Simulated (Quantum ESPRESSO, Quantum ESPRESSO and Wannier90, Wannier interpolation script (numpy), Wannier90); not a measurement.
# Strain and the Hall conductivities of FeCo

How sensitive is the Hall response of FeCo to the lattice?

Main program and level: Quantum ESPRESSO and Wannier90; PBE, plane waves, spinors with spin–orbit coupling; Wannier interpolation.

### 1. The starting structure

The structure is cubic, space group Pm-3m (No. 221). The conventional cell has a = 2.857 Å, b = 2.857 Å, c = 2.857 Å, α = 90.00°, β = 90.00°, γ = 90.00°. Nearest to Fe lie 8 Co at 2.47 Å. Nearest to Co lie 8 Fe at 2.47 Å. Farther neighbours are not listed.

As a file:

```cif
data_structure
_symmetry_space_group_name_H-M 'Pm-3m'
_symmetry_Int_Tables_number 221
_cell_length_a 2.8570
_cell_length_b 2.8570
_cell_length_c 2.8570
_cell_angle_alpha 90.000
_cell_angle_beta 90.000
_cell_angle_gamma 90.000
_cell_volume 23.32
loop_
_atom_site_label
_atom_site_type_symbol
_atom_site_symmetry_multiplicity
_atom_site_Wyckoff_symbol
_atom_site_fract_x
_atom_site_fract_y
_atom_site_fract_z
_atom_site_occupancy
Fe1 Fe 1 b 0.50000 0.50000 0.50000 1
Co1 Co 1 a 0.00000 0.00000 0.00000 1
```

The cell is taken from the Crystallography Open Database. 

### 2. Self-consistent run, Quantum ESPRESSO

Anomalous and spin Hall currents need spin–orbit coupling here, so the states are spinors from the start. The run fixes the density and the energy scale for the windows of the Wannier step. With the coupling on, the direction of the moments lowers the symmetry and decides which components may be finite.

Starting order: parallel moments, majority spin along (0.00, 0.00, 1.00).

scf.in reads:

```
&control
  calculation = 'scf', prefix = 'w', outdir = './tmp', pseudo_dir = './pseudo'
/
&system
  ibrav = 0, nat = 2, ntyp = 2
  ecutwfc = 82
  occupations = 'smearing', smearing = 'fd', degauss = 0.003675
  nbnd = 55
  noncolin = .true., lspinorb = .true.
  starting_magnetization(1) = 0.262, angle1(1) = 0.0000, angle2(1) = 0.0000
  starting_magnetization(2) = 0.176, angle1(2) = 0.0000, angle2(2) = 0.0000
/
&electrons
  conv_thr = 1e-09, mixing_beta = 0.4, mixing_mode = 'plain', electron_maxstep = 100
/
CELL_PARAMETERS angstrom
 2.85700000 0.00000000 0.00000000
 0.00000000 2.85700000 0.00000000
 0.00000000 0.00000000 2.85700000
ATOMIC_SPECIES
 Fe 1.0 Fe.upf
 Co 1.0 Co.upf
ATOMIC_POSITIONS crystal
 Fe 0.50000000 0.50000000 0.50000000
 Co 0.00000000 0.00000000 0.00000000
K_POINTS automatic
 7 7 7 0 0 0
```

The run is started by

```sh
$ OMP_NUM_THREADS=1 mpirun -n 4 pw.x -nk 4 -in scf.in > scf.out
```

Output:

```text
[excerpt: banner, timings and solver notes left out]
Program PWSCF v.7.5 starts
     bravais-lattice index     =            0
     lattice parameter (alat)  =       5.3989  a.u.
     unit-cell volume          =     157.3719 (a.u.)^3
     number of atoms/cell      =            2
     number of atomic types    =            2
     number of electrons       =        33.00
     number of Kohn-Sham states=           55
[...]
Called by *egterg:
     Called by h_psi:
                                        0.00s GPU  (     424 calls)
     General routines
     Parallel routines
=------------------------------------------------------------------------------=
   JOB DONE.
=------------------------------------------------------------------------------=
=------------------------------------------------------------------------------=
   JOB DONE.
=------------------------------------------------------------------------------=
[key lines of the parts left out:]
total magnetization       =     0.00     0.00     4.55 Bohr mag/cell
!    total energy              =    -556.69030473 Ry
the Fermi energy is    18.4146 ev
convergence has been achieved in  12 iterations
```

Elapsed: 67 s, on 4 MPI ranks of Intel Xeon at 2.50GHz (Skylake/Cascade Lake), shared host; 4.4 min of CPU time.

Numbers from this step:

| Item | Value |
| --- | --- |
| Fermi energy | 18.41 eV |
| magnetization | 0, 0, 4.55 μB |
| absolute magnetization | 4.89 μB |

The run ends ferromagnetic, in the typed pattern.

### 3. States on the Wannier mesh

This interface needs every point of a uniform mesh, without symmetry, and many empty states for the outer window.

nscf.in reads:

```
&control
  calculation = 'nscf', prefix = 'w', outdir = './tmp', pseudo_dir = './pseudo', verbosity = 'low'
/
&system
  ibrav = 0, nat = 2, ntyp = 2
  ecutwfc = 82
  occupations = 'smearing', smearing = 'fd', degauss = 0.003675
  nbnd = 90
  noncolin = .true., lspinorb = .true.
  starting_magnetization(1) = 0.262, angle1(1) = 0.0000, angle2(1) = 0.0000
  starting_magnetization(2) = 0.176, angle1(2) = 0.0000, angle2(2) = 0.0000
  nosym = .true., noinv = .true.
/
&electrons
  conv_thr = 1e-09, mixing_beta = 0.4, mixing_mode = 'plain', electron_maxstep = 100, diago_full_acc = .true.
/
CELL_PARAMETERS angstrom
 2.85700000 0.00000000 0.00000000
 0.00000000 2.85700000 0.00000000
 0.00000000 0.00000000 2.85700000
ATOMIC_SPECIES
 Fe 1.0 Fe.upf
 Co 1.0 Co.upf
ATOMIC_POSITIONS crystal
 Fe 0.50000000 0.50000000 0.50000000
 Co 0.00000000 0.00000000 0.00000000
K_POINTS crystal
125
 0.0000000000 0.0000000000 0.0000000000 0.00800000
 0.0000000000 0.0000000000 0.2000000000 0.00800000
 0.0000000000 0.0000000000 0.4000000000 0.00800000
 ... (the rest of the uniform mesh)
```

The run is started by

```sh
$ OMP_NUM_THREADS=1 mpirun -n 4 pw.x -nk 4 -in nscf.in > nscf.out
```

Output:

```text
[excerpt: banner, timings and solver notes left out]
[banner, memory and clock lines left out]
     bravais-lattice index     =            0
     lattice parameter (alat)  =       5.3989  a.u.
     unit-cell volume          =     157.3719 (a.u.)^3
     number of atoms/cell      =            2
     number of atomic types    =            2
     number of electrons       =        33.00
     number of Kohn-Sham states=           90
     kinetic-energy cutoff     =      82.0000  Ry
     charge density cutoff     =     328.0000  Ry
[...]
new r_m :   0.3572 (alat units)  1.9287 (a.u.) for type    2
     The potential is recalculated from file :
     ./tmp/w.save/charge-density
     Starting wfcs are   40 randomized atomic wfcs +   50 random wfcs
     Band Structure Calculation
     End of band structure calculation
     Number of k-points >= 100: set verbosity='high' to print the bands.
     the Fermi energy is    18.4036 ev
     (compare with:    18.4146 eV, computed in scf)
     XML data file, pseudopotentials, collected wavefunctions
                                        0.00s GPU  (    1167 calls)
                                        0.00s GPU  (    1167 calls)
```

Wall time 3.6 min (4 MPI ranks).

### 4. Overlaps, projections and spin matrices

Overlaps between neighbouring points give spreads and the position operator; the spin matrices serve the spin current.

pw2wan.in reads:

```
&inputpp
  outdir = './tmp', prefix = 'w', seedname = 'w'
  write_mmn = .true., write_amn = .true., write_spn = .true., spn_formatted = .true.
/
```

The run is started by

```sh
$ OMP_NUM_THREADS=1 mpirun -n 4 pw2wannier90.x -in pw2wan.in > pw2wannier90.out
```

Output:

```text
[excerpt: banner, timings and solver notes left out]
[banner, memory and clock lines left out]
     Reading nscf_save data
     ./tmp/w.save/
     IMPORTANT: XC functional enforced from input :
     Exchange-correlation= PBE
                           (   1   4   3   4   0   0   0)
     Any further DFT definition will be discarded
     Please, verify this is what you really want
     Reading collected, re-writing distributed wavefunctions
      Spin CASE ( non-collinear )
  Wannier mode is: standalone
  -----------------
  *** Reading nnkp
  -----------------
[...]
0.500000    0.500000    0.500000  1  1  1    1.000000
[... cut ...]
  *** Compute  A projections
  Number of local k points =      125
  AMN calculated
  ---------------
  *** Compute  M
  ---------------
  Number of local k points =      125
  MMN calculated
  ------------------
  *** Compute  Spin
  ------------------
  Number of local k points =      125
  SPIN calculated
  *** Orbital terms are not computed
  *** SHC terms are not computed
  ----------------
  *** Write bands
  ----------------
  *** Plot info is not printed
  *** Parity info is not printed
  ------------
  *** Stop pp
  ------------
     Internal routines:
     Internal routines:
```

Run time: 68 s. Hardware: 4 MPI ranks.

### 5. Wannier90

The subspace is chosen for smoothness across the zone with the frozen states kept; with no localisation steps the functions are the projections of the trial orbitals on that subspace.

w.win reads:

```
num_wann = 36
num_bands = 74
exclude_bands = 1-16
dis_win_max = 68.38
dis_froz_max = 21.41
dis_num_iter = 100
dis_conv_tol = 1e-7
dis_mix_ratio = 0.8
num_iter = 0
conv_tol = 1e-6
conv_window = 4
num_print_cycles = 50
guiding_centres = true
spinors = true
spn_formatted = true
write_u_matrices = true
begin projections
f=0.500000,0.500000,0.500000:s;p;d
f=0.000000,0.000000,0.000000:s;p;d
end projections
begin unit_cell_cart
ang
 2.85700000 0.00000000 0.00000000
 0.00000000 2.85700000 0.00000000
 0.00000000 0.00000000 2.85700000
end unit_cell_cart
begin atoms_frac
Fe 0.50000000 0.50000000 0.50000000
Co 0.00000000 0.00000000 0.00000000
end atoms_frac
mp_grid = 5 5 5
begin kpoints
 0.0000000000 0.0000000000 0.0000000000
 0.0000000000 0.0000000000 0.2000000000
 0.0000000000 0.0000000000 0.4000000000
 ... (the rest of the uniform mesh)
end kpoints
```

The run is started by

```sh
$ OMP_NUM_THREADS=1 mpirun -n 4 wannier90.x w > wannier90.out
```

Output:

```text
[excerpt: banners, tables of k-points and intermediate centres left out]
                                    SYSTEM
                                    ------
                              Lattice Vectors (Ang)
                    a_1     2.857000   0.000000   0.000000
                    a_2     0.000000   2.857000   0.000000
                    a_3     0.000000   0.000000   2.857000
                   Unit Cell Volume:      23.32012  (Ang^3)
                        Reciprocal-Space Vectors (Ang^-1)
                    b_1     2.199225   0.000000   0.000000
[...]
 All done: wannier90 exiting
```

Numbers from this step:

* gauge-invariant spread: 19.67 Å²
* diagonal spread: 2.29e-6 Å²
* off-diagonal spread: 16.38 Å²
* total spread: 36.05 Å²

Interpolated by postw90 (geninterp) along a path through the zone, the model misses the run's bands near the Fermi energy by 8.3 meV r.m.s. (85 meV at most).

### 6. Interpolation on dense meshes

The Berry curvature peaks sharply where spin–orbit coupling splits states near the Fermi energy, so the sum is repeated on finer meshes, and a temperature smooths the occupation step.

A script takes Wannier90's subspace and gauge as they are, with no iterations of its own, and reads the exact spin matrices. Pairs of states closer than 0.02 eV are damped in the spin and orbital sums (the key broadening serves the optics alone). Meshes are rounded to multiples of the Wannier mesh, and the results are averaged over the point group, which imposes its zeros and equalities. Vectors are given as (σ_yz, σ_zx, σ_xy). The axis is that of the majority spin, which the programs print as a positive magnetization (up less down electrons); the magnetic moment of electrons points against their spin, so papers that count along it give the other sign.

berry.in reads:

```
seed = w
model = wannier90
reduce_mesh = true
fermi_energy = 18.41456
temperature = 100
threads = 4
electrons = 17
moments = 0.000 0.000 2.872  0.000 -0.000 1.821
meshes = 25 25 25  60 60 60  90 90 90
outer_window = 9.12 68.38
frozen_window = 9.12 21.41
broadening = 0.05
plane = -0.5 -0.5 -0.0  1 0 0  0 1 0
plane_points = 61
node_window = 0.2
node_mesh = 14
```

The run is started by

```sh
$ python berry.py berry.in
```

Output:

```text
Wannier interpolation of Berry-phase quantities

 bands 74, functions 36, k-points 125 (5 5 5), neighbours 6
 states in the outer window: 64 to 73; frozen: 20 to 24
 subspace: Omega_I = 19.6681 A^2 [...]; least singular value of the projections 2.53e-01; [...]; share on the trial orbitals 0.9804
 total spread 36.0487 A^2
   n      centre (A)                     spread (A^2)
   1    1.4285    1.4285    1.4285     1.6569
   2    1.4285    1.4285    1.4285     1.6960
   3    1.4285    1.4285    1.4285     1.5876
   4    1.4285    1.4285    1.4285     1.6302
   5    1.4285    1.4285    1.4285     1.5876
   6    1.4285    1.4285    1.4285     1.6302
[...]
sums are averaged over 16 operations of the point group (8 with time reversal)
 Fermi level of the model for 17 electrons at 100 K: 18.4209 eV (+6 meV from the typed one)
 model ready after 46 s

 anomalous Hall conductivity at the Fermi level (S/cm)
   mesh            T = 0: yz          zx          xy    |  T: yz          zx          xy       seconds   points summed
   25   25   25          0.0         0.0      -290.2  |         0.0         0.0      -283.2      40.2     15625
   60   60   60          0.0         0.0      -244.5  |         0.0         0.0      -251.9      63.8     24500
   90   90   90          0.0         0.0      -256.0  |         0.0         0.0      -290.4     176.9     68750
 mesh 25 25 25: spin Hall z:xy x:yz y:zx       5.3     640.2     544.4; orbital    1730.9    1596.2    1644.1; Nernst   0.000   0.000   0.256
 mesh 60 60 60: spin Hall z:xy x:yz y:zx      -7.5     472.0     575.6; orbital    1705.7    1674.0    1637.1; Nernst   0.000   0.000   0.366
 mesh 90 90 90: spin Hall z:xy x:yz y:zx      -9.6     526.3     621.2; orbital    1691.3    1653.5    1609.3; Nernst   0.000   0.000   0.473
 largest part removed by the averaging on the shifted mesh 25 25 25 (noise of model and mesh): ahc 8, shc 59, ohc 94

 at the Fermi level, T = 100 K: states below 17.000, density of states 1.273 /eV a cell
 anomalous Nernst conductivity yz zx xy (A/(m K)):     0.000     0.000     0.473
 plasma energies xx yy zz (eV):    6.390    6.390    6.323
 spin moment of the model (muB):    0.000    0.000    4.616
 orbital moment about the atoms (muB):   0.0000   0.0000   0.1480
 spin Hall conductivity ((hbar/e) S/cm); rows current, columns field
   x         0.0        0.0        0.0
             0.0        0.0      526.3
             0.0     -621.2        0.0
   y         0.0        0.0     -526.3
             0.0        0.0        0.0
           621.2        0.0        0.0
   z         0.0       -9.6        0.0
             9.6        0.0        0.0
             0.0        0.0        0.0
 orbital (atom-centred) Hall conductivity ((hbar/e) S/cm); rows current, columns field
   x         0.0        0.0        0.0
             0.0        0.0     1653.5
             0.0    -1609.3        0.0
   y         0.0        0.0    -1653.5
             0.0        0.0        0.0
          1609.3        0.0        0.0
   z         0.0     1691.3        0.0
         -1691.3        0.0        0.0
             0.0        0.0        0.0
[...]
curvature map on 61 x 61 points: largest |Omega| x y z (A^2)        0.0        0.0        3.3

 touching points of neighbouring bands within 0.2 eV: 11 found (18 s; the search isn't exhaustive)
    k (fractional)              lower band  E-EF (eV)  Chern number
   0.3807  -0.0113   0.0000       19      -0.039 line or unresolved
  -0.0113   0.3807   0.0000       19      -0.039 line or unresolved
  -0.0163  -0.3606   0.0000       19       0.039 line or unresolved
  -0.3606  -0.0163   0.0000       19       0.039 line or unresolved
   0.0000   0.0000   0.4425       20      -0.185 line or unresolved
   0.4401  -0.0422   0.0000       19      -0.193 line or unresolved
  -0.0422   0.4401   0.0000       19      -0.193 line or unresolved
   0.4412   0.0939   0.0000       19      -0.121 line or unresolved
   0.0939   0.4412   0.0000       19      -0.121 line or unresolved
   0.3667  -0.0142   0.0000       19       0.015 line or unresolved
  -0.0142   0.3667   0.0000       19       0.015 line or unresolved

 done after 360 s
```

Run time: 6 min. Hardware: 4 threads; peak memory 0.59 GiB; 21 min of CPU time.

The model follows the run's bands within 1.5 eV of the Fermi energy to 8.3 meV r.m.s. and 85 meV at worst, inside the 50 and 400 meV that were set as limits.

On the meshes from coarse to fine the Hall conductivity along the spin axis at 100 K reads -283, -252 and -290 S/cm. The last step changes it by about 13 %, so the sum is not converged.

On the meshes from coarse to fine the spin Hall component z:xy at 100 K reads 5, -8 and -10 (hbar/e) S/cm. The value is small, and the last step changes it by about 2.

T = 100 K, mesh [90, 90, 90]. Table of anomalous Hall conductivity, xy by shift of the Fermi energy, zero at the neutral filling:

| shift of the Fermi energy (eV) | anomalous Hall conductivity, xy (S/cm) |
| --- | --- |
| -1.50 | 1021 |
| -1.35 | -79.6 |
| -1.20 | -500 |
| -1.05 | -276 |
| -0.95 | -390 |
| -0.80 | -60.9 |
| -0.65 | -131 |
| -0.50 | -122 |
| -0.35 | -94.8 |
| -0.20 | -254 |
| -0.05 | -211 |
| 0.00 | -290 |
| 0.05 | -316 |
| 0.20 | 17.8 |
| 0.35 | -410 |
| 0.50 | -678 |
| 0.65 | -356 |
| 0.80 | 127 |
| 0.95 | 308 |
| 1.05 | 404 |
| 1.20 | 177 |
| 1.35 | 48.8 |
| 1.50 | -6.3 |

T = 100 K, mesh [90, 90, 90]. Table of spin Hall conductivity, z:xy by shift of the Fermi energy, zero at the neutral filling:

```csv
shift of the Fermi energy (eV),"spin Hall conductivity, z:xy ((hbar/e) S/cm)"
-1.50,266
-1.35,138
-1.20,90.6
-1.05,221
-0.95,204
-0.80,15.2
-0.65,26.1
-0.50,25.8
-0.35,35.5
-0.20,-20.6
-0.05,-8.6
0.00,-9.6
0.05,-5.2
0.20,180
0.35,-73.9
0.50,25.7
0.65,247
0.80,506
0.95,395
1.05,159
1.20,73.8
1.35,172
1.50,283
```

### 7. The state with spin–orbit coupling, Quantum ESPRESSO

The cell is changed (axial strain +0.040, counted from the unstrained cell), and the chain is run anew.

Starting order: parallel moments, majority spin along (0.00, 0.00, 1.00).

The cell differs from the one that the last finished run ended in (a 2.857 → 2.802 Å, b 2.857 → 2.802 Å, c 2.857 → 2.971 Å).

Edit scf.in of step 2 so:

```diff
@@ -16,5 +16,5 @@
 CELL_PARAMETERS angstrom
- 2.85700000 0.00000000 0.00000000
- 0.00000000 2.85700000 0.00000000
- 0.00000000 0.00000000 2.85700000
+ 2.80151899 0.00000000 0.00000000
+ 0.00000000 2.80151899 0.00000000
+ 0.00000000 0.00000000 2.97128000
 ATOMIC_SPECIES
@@ -26,2 +26,2 @@
 K_POINTS automatic
- 7 7 7 0 0 0
+ 8 8 7 0 0 0
```

The run is started by

```sh
$ OMP_NUM_THREADS=1 mpirun -n 4 pw.x -nk 4 -in scf.in > scf.out
```

Output:

```text
[excerpt: banner, timings and solver notes left out]
[banner, memory and clock lines left out]
     bravais-lattice index     =            0
     lattice parameter (alat)  =       5.2941  a.u.
     unit-cell volume          =     157.3719 (a.u.)^3
     number of atoms/cell      =            2
     number of atomic types    =            2
     number of electrons       =        33.00
[...]
xc contribution           =     -91.64180839 Ry
     ewald contribution        =    -367.19898812 Ry
     total magnetization       =     0.00    -0.00     4.59 Bohr mag/cell
     absolute magnetization    =     4.88 Bohr mag/cell
     convergence has been achieved in  12 iterations
     XML data file, charge density, pseudopotentials, collected wavefunctions
                                        0.00s GPU  (     642 calls)
                                        0.00s GPU  (     642 calls)
[key lines of the parts left out:]
!    total energy              =    -556.68800493 Ry
the Fermi energy is    18.3569 ev
```

Run time: 1.8 min. Hardware: 4 MPI ranks.

This step gave:

| Quantity | Value |
| --- | --- |
| Fermi energy | 18.36 eV |
| magnetization | 0, 0, 4.59 μB |
| absolute magnetization | 4.88 μB |

The run ends ferromagnetic, in the typed pattern.

[end of part 1 of 2]

[Logs and program files are shortened in this print: banners, set-up blocks, solver, clock and traceback lines can be left out without a mark of their own.]

[Logs are printed without paths, hosts, clocks, repeated set-up lines and the standing remarks that a program may print on its own settings, such as how far it seeks lower states.]

[Hosts, paths, dates, database ids (printed as entryN), source tags and the programs' standing remarks are cut or masked in the printed files.]

[Where a cell is said to come from a database of computed structures, the database is the Materials Project.]

[Lattice constants of own cells that a recipe calls measured were typed without a cited source.]
